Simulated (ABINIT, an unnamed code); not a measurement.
# Ca2H6Ru (Fm-3m): changed settings of a GW run in ABINIT, part 2 of 2

A base run on Ca2H6Ru (Fm-3m), then changed inputs.

ABINIT 10.8.3; LDA and many-body steps on it, plane waves. Known limits of the many-body steps: not at the basis limit; no spin polarisation; d states lean on the start; no spin-orbit coupling; coarse k mesh.

So far. Step 2 (Screening, 2×2×2 mesh, 82 bands, screening to 114.3 eV): Local fields lower ε∞ by 17 %. On a Γ-centred mesh this coarse the value itself is usually too large, while a short band sum pulls it down. Step 3 (Base): The gap on the mesh goes from 2.30 eV to 3.53 eV, a correction of +1.23 eV.

**5. More bands than the file holds**

Level of this step: G0W0 on LDA, plane waves, norm-conserving pseudopotentials (ABINIT).

The input, run.abi:

```
acell 3*1.0 Angstrom
rprim 
  -0.000000000000 3.596686060000 3.596686060000
  3.596686060000 -0.000000000000 3.596686060000
  3.596686060000 3.596686060000 -0.000000000000
ntypat 3
znucl 20 1 44
natom 9
typat 1 1 2 2 2 2 2 2 3
xred 
  0.750000000000 0.750000000000 0.750000000000
  0.250000000000 0.250000000000 0.250000000000
  0.762900690000 0.762900690000 0.237099310000
  0.237099310000 0.762900690000 0.237099310000
  0.762900690000 0.237099310000 0.237099310000
  0.237099310000 0.237099310000 0.762900690000
  0.762900690000 0.237099310000 0.762900690000
  0.237099310000 0.762900690000 0.762900690000
  0.000000000000 0.000000000000 0.000000000000
pp_dirpath "pseudos"
pseudos "Ca.upf, H.upf, Ru.upf"
ecut 40
ngkpt 2 2 2
nshiftk 1
shiftk 0 0 0
kptopt 1
chksymbreak 0
istwfk *1
occopt 1
irdwfk 1
optdriver 4
nband 516
gwcalctyp 0
ecutsigx 40
symsigma 1
nkptgw 2
kptgw 
  0.5000000000 0.5000000000 0.0000000000
  0.0000000000 0.0000000000 0.0000000000
bdgw 
  20 23
  19 23
ecuteps 4.2
irdscr 1
ppmodel 1
indata_prefix "in"
outdata_prefix "out"
tmpdata_prefix "tmp"
```

Started as:

```sh
OMP_NUM_THREADS=1 mpirun -n 4 abinit run.abi > log
```

Log:

```text
.Version 10.8.3 of ABINIT. v10.8.2 released Aug 2026.

 Symmetries : space group Fm -3 m (#225); Bravais cF (face-center cubic)
================================================================================
 Values of the parameters that define the memory need of the present run
     intxc =       0    ionmov =       0      iscf =       7    lmnmax =       6
     lnmax =       6     mgfft =      60  mpssoang =       3    mqgrid =    3001
     natom =       9  nloc_mem =       1    nspden =       1   nspinor =       1
    nsppol =       1      nsym =      48    n1xccc =    2501    ntypat =       3
    occopt =       1   xclevel =       1
-    mband =         516        mffmem =           1         mkmem =           1
       mpw =        7640          nfft =      216000          nkpt =           3
================================================================================
  Rough estimation (10% accuracy) of disk space for files :
================================================================================

--------------------------------------------------------------------------------
------------- Echo of variables that govern the present computation ------------
--------------------------------------------------------------------------------
 -outvars: echo values of preprocessed input variables --------
            acell      1.8897261259E+00  1.8897261259E+00  1.8897261259E+00 Bohr

             bdgw          20      23      19      23
      chksymbreak           0
             ecut      4.00000000E+01 Hartree
          ecuteps      4.20000000E+00 Hartree
         ecutsigx      4.00000000E+01 Hartree
          ecutwfn      4.00000000E+01 Hartree
-          fftalg         312
           irdscr           1
           irdwfk           1

[...]
R(1)=  0.0000000  6.7967516  6.7967516  G(1)= -0.0735646  0.0735646  0.0735646
 R(2)=  6.7967516  0.0000000  6.7967516  G(2)=  0.0735646 -0.0735646  0.0735646
 R(3)=  6.7967516  6.7967516  0.0000000  G(3)=  0.0735646  0.0735646 -0.0735646
 Unit cell volume ucvol=  6.2796320E+02 bohr^3
 Angles (23,13,12)=  6.00000000E+01  6.00000000E+01  6.00000000E+01 degrees

--- Pseudopotential description ------------------------------------------------
- Ca Generated using ONCVPSP code by D. R. Hamann
- 20.00000  10.00000  180309                  znucl, zion, pspdat
12 -1012 2 -1 1724                            pspcod,pspxc,lmax,lloc,mmax
     nproj     2     2     2
  pspatm : epsatm=   12.51424511
         --- l  ekb(1:nproj) -->
[...]
pspatm: atomic psp has been read  and splines computed

- H Generated using ONCVPSP code by D. R. Hamann
-  1.00000   1.00000  180309                  znucl, zion, pspdat
12 -1012 1 -1 1180                            pspcod,pspxc,lmax,lloc,mmax
     nproj     2     1     0
  pspatm : epsatm=    0.35439867
         --- l  ekb(1:nproj) -->
[...]
1   -0.275071
 pspatm: atomic psp has been read  and splines computed

- Ru Generated using ONCVPSP code by D. R. Hamann
- 44.00000  16.00000  180309                  znucl, zion, pspdat
12 -1012 2 -1 1548                            pspcod,pspxc,lmax,lloc,mmax
     nproj     2     2     2
  pspatm : epsatm=   20.30498890
         --- l  ekb(1:nproj) -->
[...]
1    7.257693    1.032028
             2    1.511972    0.370111
 pspatm: atomic psp has been read  and splines computed

   1.99331459E+03                                ecore*ucvol(ha*bohr**3)
--------------------------------------------------------------------------------

--- !ERROR
message: |
    Number of bands stored WFK file is less than required.
    WFK mband: 188, self-energy nband: 516

--- !ERROR
message: |
    Number of bands stored WFK file is less than required.
    WFK mband: 188, self-energy nband: 516

--- from the log ---
Number of bands stored WFK file is less than required.
    WFK mband: 188, self-energy nband: 516
```

Hardware: 4 MPI ranks of Intel Xeon Platinum 8488C (Sapphire Rapids), shared host.

The run stopped with an error.

The program's words: Number of bands stored WFK file is less than required. WFK mband: 188, self-energy nband: 516

The fault put into this input: more bands than the file holds.

**6. Side by side**

| run | mesh | bands | screening cutoff (eV) | DFT gap (eV) | gap on the mesh (eV) | direct (eV) | ε∞ used |
| --- | --- | --- | --- | --- | --- | --- | --- |
| base | 2×2×2 | 82 | 114.3 | 2.299 | 3.532 | 3.532 | 5.10 |
| fewer bands in the self-energy | 2×2×2 | 27 | 114.3 | 2.299 | 3.890 | 3.890 | 5.10 |

**7. Results**

| Quantity | Value |
| --- | --- |
| base | 3.532 eV |
| fewer bands in the self-energy | 3.890 eV |
| known limits | not at the basis limit; no spin polarisation; d states lean on the start; no spin-orbit coupling; coarse k mesh |

What this shows: Fewer bands in the self-energy: +0.358 eV against base (keys changed: nband). Bands and cutoff are finite, so the gap is not at the basis limit. The miss can reach some tenths of an eV and take either sign; the mesh is an error of its own. In the G0W0 runs levels were corrected at 2 k points alone, so a gap called «on the mesh» is the least over those, and an edge elsewhere would be missed. The 2×2×2 mesh is coarse for this cell, which bears on the long-range parts of exchange and screening. The runs have no spin polarisation. For a closed low-spin shell that is the natural state; where a d or f shell is open it is a constraint, and the gap is then not the crystal's own. With d states at the gap, one-shot GW leans hard on its start. The many-body steps are scalar-relativistic: spin-orbit coupling is not in them.

[Paths, hosts, dates, memory and timing lines, banners, echoed tables and standing remarks are left out of the program output.]

[Logs are printed without paths, hosts, clocks, repeated set-up lines and the standing remarks that a program may print on its own settings, such as how far it seeks lower states.]

[Runs of the session that timed out or met a known fault of the program may be left out.]

[Hosts, paths, dates, database ids (printed as entryN), source tags and the programs' standing remarks are cut or masked in the printed files.]

[G0W0 gaps are taken among the corrected bands and points alone; a level outside them can change the order at an edge.]

[Where the unnamed code stands beside ABINIT at settings called matched, ABINIT's density can come from a denser mesh and the files from another edition; pairs whose starting gaps differed by over 0.03 eV were left out, so agreement reads better than it is.]
